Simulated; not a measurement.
# Preparing LaNbO4 (C2/c) as a host crystal, part 2 of 2

Aim: the runs on the perfect crystal LaNbO4 (C2/c) that a defect calculation needs first.

Plane-wave PAW DFT, LDA; single point of the host's primitive cell on a dense mesh (the session's first sound run).

So far: The structure; Primitive cell on a dense mesh; Self-consistent run; Defect free supercell relaxed from its symmetric sites.

### Step 5. Defect free supercell relaxed from displaced atoms

This step: plane-wave PAW DFT, LDA; relaxation of the defect-free supercell from random displacements, a test of the host's stability.

File pristine.rattled/input.yaml:

```yaml
crystal:
  lattice:
    - [3.5788234939, -5.6333765763, 0.0346514914]
    - [3.5788234939, 5.6333765763, 0.0346514914]
    - [-6.599371773, 0.0, 7.7802319265]
  atoms:
    - { symbol: La, position: [0.6314515969, 0.3685484031, 0.375] }
    - { symbol: La, position: [0.3685484031, 0.6314515969, 0.125] }
    - { symbol: Nb, position: [0.098126529, 0.901873471, 0.375] }
    - { symbol: Nb, position: [0.901873471, 0.098126529, 0.125] }
    - { symbol: O, position: [0.7984677505, 0.7375102985, 0.1509928428] }
    - { symbol: O, position: [0.2624897015, 0.2015322495, 0.0990071572] }
    - { symbol: O, position: [0.2015322495, 0.2624897015, 0.3490071572] }
    - { symbol: O, position: [0.7375102985, 0.7984677505, 0.4009928428] }
    - { symbol: O, position: [0.0562581493, 0.6451411214, 0.4190070806] }
    - { symbol: O, position: [0.3548588786, 0.9437418507, 0.3309929194] }
    - { symbol: O, position: [0.9437418507, 0.3548588786, 0.0809929194] }
    - { symbol: O, position: [0.6451411214, 0.0562581493, 0.1690070806] }
    - { symbol: La, position: [0.6314515969, 0.3685484031, 0.875] }
    - { symbol: La, position: [0.3685484031, 0.6314515969, 0.625] }
    - { symbol: Nb, position: [0.098126529, 0.901873471, 0.875] }
    - { symbol: Nb, position: [0.901873471, 0.098126529, 0.625] }
    - { symbol: O, position: [0.7984677505, 0.7375102985, 0.6509928428] }
    - { symbol: O, position: [0.2624897015, 0.2015322495, 0.5990071572] }
    - { symbol: O, position: [0.2015322495, 0.2624897015, 0.8490071572] }
    - { symbol: O, position: [0.7375102985, 0.7984677505, 0.9009928428] }
    - { symbol: O, position: [0.0562581493, 0.6451411214, 0.9190070806] }
    - { symbol: O, position: [0.3548588786, 0.9437418507, 0.8309929194] }
    - { symbol: O, position: [0.9437418507, 0.3548588786, 0.5809929194] }
    - { symbol: O, position: [0.6451411214, 0.0562581493, 0.6690070806] }
basis:
  ecutwfc: 420
  xc_grid: 2
hamiltonian:
  xc: lda
kpoints:
  mp_grid: { grid: [1, 1, 1] }
scf:
  occupations: { method: fermi_dirac, width: 0.01 }
  max_iter: 80
output:
  forces: true
relax:
  f_tol: 0.01
  max_steps: 120
  random_displacement: { amplitude: 0.08, seed: 57 }
checkpoint:
  write: "../pristine.rattled.run"
  compress: false
  write_wavefunctions: false
  write_every: 100000
```

Run with:

```console
dft run input.yaml --threads 4 --pin off --max-ram 7536MiB --backend cpu --events-out ev --progress --plain --runs-dir out
```

Numbers of over 12 decimals in the logs are rounded to 6 here.

Output:

```text
[...]
Crystal: 24 atoms, lattice volume = 316.289 Å³
Basis set: ecut = 420 eV, 6147 PW (Γ), exchange–correlation on 90×90×144 points (8 copies of the dense FFT grid, shifted against one another)
Bands: 120, of which v1, the nominal top of the filled ones, is band 96 counted from 1 (95 counted from 0)
Symmetry: 1 space group operations
k-points: 1
[...]
SCF iter   1: F=—  HF=-50993.776216 eV  |F-HF|=—  |Δ(HF+E_count)|=         —  Δρ=1.66e-2  dr2=7.55e-1  ethr=1.77e-3  ⟨swp⟩=7.0  Hψ=542  notcnv=0
[...]
SCF iter   8: F=-50993.595170 eV  HF=-50993.595170 eV  |F-HF|=3.36e-7  |Δ(HF+E_count)|=   7.30e-7  Δρ=1.59e-5  dr2=6.96e-7  ethr=1.30e-9  ⟨swp⟩=4.0  Hψ=364  notcnv=0
SCF 1 converged in 8 iterations: F = -50993.595170 eV  dr2 = 6.96e-7
[...]
relax step   1: F+E_penalty+E_count = -50993.59517006 eV  Δ(F+E_penalty+E_count) = +0.000e0 eV  max|allowed force component| = 3.652e0 eV/Å  Δτ_max = 0.0000 Å  (8 SCF iters, dr2 threshold 2.50e-6 eV, accepted)
[...]
relax step   2: F+E_penalty+E_count = -50994.95004380 eV  Δ(F+E_penalty+E_count) = -1.355e0 eV  max|allowed force component| = 1.120e0 eV/Å  Δτ_max = 0.1959 Å  (7 SCF iters, dr2 threshold 1.00e-4 eV, accepted)
relax step   3: F+E_penalty+E_count = -50995.23815853 eV  Δ(F+E_penalty+E_count) = -2.881e-1 eV  max|allowed force component| = 3.570e-1 eV/Å  Δτ_max = 0.1940 Å  (7 SCF iters, dr2 threshold 7.84e-5 eV, accepted)
relax step   4: F+E_penalty+E_count = -50995.11952543 eV  Δ(F+E_penalty+E_count) = +1.186e-1 eV  max|allowed force component| = 7.561e-1 eV/Å  Δτ_max = 0.1663 Å  (7 SCF iters, dr2 threshold 1.20e-5 eV, rejected (line search))
relax step   5: F+E_penalty+E_count = -50995.34054120 eV  Δ(F+E_penalty+E_count) = -1.024e-1 eV  max|allowed force component| = 1.225e-1 eV/Å  Δτ_max = 0.0832 Å  (9 SCF iters, accepted)
relax step   6: F+E_penalty+E_count = -50995.35899240 eV  Δ(F+E_penalty+E_count) = -1.845e-2 eV  max|allowed force component| = 9.890e-3 eV/Å  Δτ_max = 0.0440 Å  (7 SCF iters, dr2 threshold 1.52e-6 eV, accepted)
iter 1 solved again at ethr=1.81e-10 eV; its pass at ethr=3.10e-3 eV (dr2=3.47e-7 eV) is discarded
[...]
SCF iter   4: F=-50995.358992 eV  HF=-50995.358992 eV  |F-HF|=7.86e-10  |Δ(HF+E_count)|=   1.33e-8  Δρ=8.49e-7  dr2=2.67e-9  ethr=5.21e-11  ⟨swp⟩=4.0  Hψ=352  notcnv=0
SCF 7 converged in 4 iterations: F = -50995.358992 eV  dr2 = 2.67e-9
relax step   7: F+E_penalty+E_count = -50995.35899246 eV  Δ(F+E_penalty+E_count) = -5.956e-8 eV  max|allowed force component| = 9.685e-3 eV/Å  Δτ_max = 0.0000 Å  (4 SCF iters, accepted)
SCF converged after 4 iterations
Free energy (F): -50995.358992 eV
[...]
Internal energy: -50995.358992 eV  (E = F + TS)
E sigma→0 (E₀):  -50995.358992 eV
Fermi energy:    11.175407 eV
[...]
--- Forces (eV/Å), atoms counted from 1 ---
  atom   1  La     0.00175249    -0.00968462    -0.00320537
  atom   2  La     0.00163820     0.00358370     0.00092067
  atom   3  Nb    -0.00359668    -0.00513838    -0.00046703
  atom   4  Nb    -0.00094328     0.00125993    -0.00731970
  atom   5  O      0.00850216     0.00182070    -0.00184307
  atom   6  O     -0.00088910    -0.00219967     0.00412425
  atom   7  O     -0.00030527     0.00550747     0.00435631
  atom   8  O      0.00519560     0.00217991    -0.00572989
  atom   9  O     -0.00030371     0.00553193     0.00000521
  atom  10  O     -0.00241622     0.00530026    -0.00015578
  atom  11  O      0.00023108    -0.00376335    -0.00067712
  atom  12  O     -0.00132127    -0.00516613     0.00581390
  atom  13  La    -0.00018183    -0.00331294     0.00366381
  atom  14  La     0.00027796     0.00646208     0.00360762
  atom  15  Nb    -0.00078844    -0.00106147     0.00352670
  atom  16  Nb     0.00273708     0.00241888     0.00628330
  atom  17  O      0.00064385    -0.00623015    -0.00675593
  atom  18  O     -0.00604852    -0.00349720     0.00100525
  atom  19  O     -0.00447636     0.00314558    -0.00222922
  atom  20  O      0.00244452     0.00489667    -0.00293066
  atom  21  O     -0.00178000     0.00263164     0.00080123
  atom  22  O     -0.00037636     0.00164617    -0.00357700
  atom  23  O     -0.00328202    -0.00327285    -0.00074079
  atom  24  O      0.00329012    -0.00305618     0.00152374
  max |Σ_I F_I| component: 4.04e-6 eV/Å
--- Relaxed structure (7 steps of the walk, 6 accepted, 0 SCFs on fresh bases) ---
  F+E_penalty+E_count = -50995.35899246 eV   max|allowed force component| = 9.685e-3 eV/Å
  atoms:
    - { symbol: La, position: [0.633484, 0.374767, 0.378129] }
    - { symbol: La, position: [0.373421, 0.634677, 0.128062] }
    - { symbol: Nb, position: [0.101561, 0.906696, 0.378055] }
    - { symbol: Nb, position: [0.905396, 0.102751, 0.128062] }
    - { symbol: O, position: [0.799897, 0.734175, 0.153326] }
    - { symbol: O, position: [0.273530, 0.208050, 0.102881] }
    - { symbol: O, position: [0.206693, 0.274556, 0.352832] }
    - { symbol: O, position: [0.733160, 0.801231, 0.403373] }
    - { symbol: O, position: [0.074139, 0.671071, 0.438723] }
    - { symbol: O, position: [0.337262, 0.934126, 0.317497] }
    - { symbol: O, position: [0.932900, 0.338448, 0.067515] }
    - { symbol: O, position: [0.669603, 0.075221, 0.188545] }
    - { symbol: La, position: [0.633399, 0.374619, 0.878008] }
    - { symbol: La, position: [0.373364, 0.634627, 0.628042] }
    - { symbol: Nb, position: [0.101544, 0.906703, 0.878103] }
    - { symbol: Nb, position: [0.905352, 0.102713, 0.628074] }
    - { symbol: O, position: [0.800114, 0.734695, 0.653386] }
    - { symbol: O, position: [0.273659, 0.208162, 0.602856] }
    - { symbol: O, position: [0.206880, 0.274913, 0.852883] }
    - { symbol: O, position: [0.733278, 0.801259, 0.903351] }
    - { symbol: O, position: [0.074022, 0.670966, 0.938638] }
    - { symbol: O, position: [0.337262, 0.934187, 0.817564] }
    - { symbol: O, position: [0.932848, 0.338409, 0.567467] }
    - { symbol: O, position: [0.669635, 0.075194, 0.688631] }
```

The job ended after 2.8 s (4 threads of AMD EPYC 9R45, shared host; peak memory 0.54 GiB; 9.1 s of CPU time).

Step by step:

```csv
step,energy less that of the first step (eV),largest force component (eV/Å)
1,0.0000,3.6523
2,-1.3549,1.1202
3,-1.6430,0.3570
4,-1.5244,0.7561
5,-1.7454,0.1225
6,-1.7638,0.0099
7,-1.7638,0.0097
```

Relaxation step 4 was tried and not accepted.

The atoms that moved most (Å, from the sites as typed, ahead of the random displacement, the mean shift of all atoms taken out):

```csv
atom,dx,dy,dz,length
O9,0.018,0.038,0.131,0.137
O23,-0.017,-0.038,-0.130,0.137
O11,-0.017,-0.038,-0.130,0.137
O10,-0.017,0.038,-0.130,0.137
O21,0.018,0.038,0.130,0.137
O24,0.017,-0.038,0.130,0.137
O22,-0.017,0.038,-0.130,0.136
O12,0.018,-0.038,0.129,0.136
```

The relaxed structure:

```xyz
24
Lattice="3.5788 -5.6334 0.0347 3.5788 5.6334 0.0347 -6.5994 0.0000 7.7802" Properties=species:S:1:pos:R:3 pbc="T T T"
La    1.1129   -1.4575    2.9769
La    2.7627    1.4718    1.0313
Nb    1.1134    4.5356    2.9763
Nb    2.7628   -4.5216    1.0313
O     4.4783   -0.3702    1.2461
O     1.0445   -0.3689    0.8171
O    -0.6062    0.3823    2.7618
O     2.8293    0.3835    3.1915
O    -0.2283    3.3627    3.4392
O     2.4548    3.3624    2.5143
O     4.1044   -3.3488    0.5693
O     1.4213   -3.3484    1.4927
La   -2.1868   -1.4578    6.8660
La   -0.5373    1.4718    4.9212
Nb   -2.1866    4.5358    6.8668
Nb   -0.5372   -4.5216    4.9215
O     1.1809   -0.3685    5.1367
O    -2.2541   -0.3690    4.7071
O    -3.9042    0.3833    6.6523
O    -0.4697    0.3830    7.0815
O    -3.5282    3.3628    7.3286
O    -0.8451    3.3627    6.4049
O     0.8047   -3.3487    4.4591
O    -1.8789   -3.3487    5.3835
```

The relaxation ends 73 meV an atom lower than the displaced start, with a largest force component of 0.0097 eV/Å.

### Step 6. Outcome

```
supercell relaxed in its symmetry less the displaced and relaxed one : 0.000 eV
energy an atom at the zone centre alone less that on the dense mesh  : 0.043 eV
```

Step 4: From the first step to the last the energy fell by 0.364 eV, and the largest move was 0.14 Å (O10 and 7 other atoms alike). Step 5: The energy fell by 1.764 eV from the randomly displaced start; against the sites as typed, O9 ends farthest off, by 0.14 Å, once the mean shift is taken out. The displaced cell ends within 0.01 eV of the symmetric one relaxed in its symmetry, so no lower structure shows in this supercell. All at zero temperature.

[Logs are printed without paths, hosts, clocks, repeated set-up lines and the standing remarks that a program may print on its own settings, such as how far it seeks lower states.]

[Hosts, paths, dates, database ids (printed as entryN), source tags and the programs' standing remarks are cut or masked in the printed files.]

[Runs of the host that timed out are not shown.]

[For some hosts the program warned that the k-mesh of the response run may be too coarse for force constants and the static dielectric constant; such warnings are not always shown.]
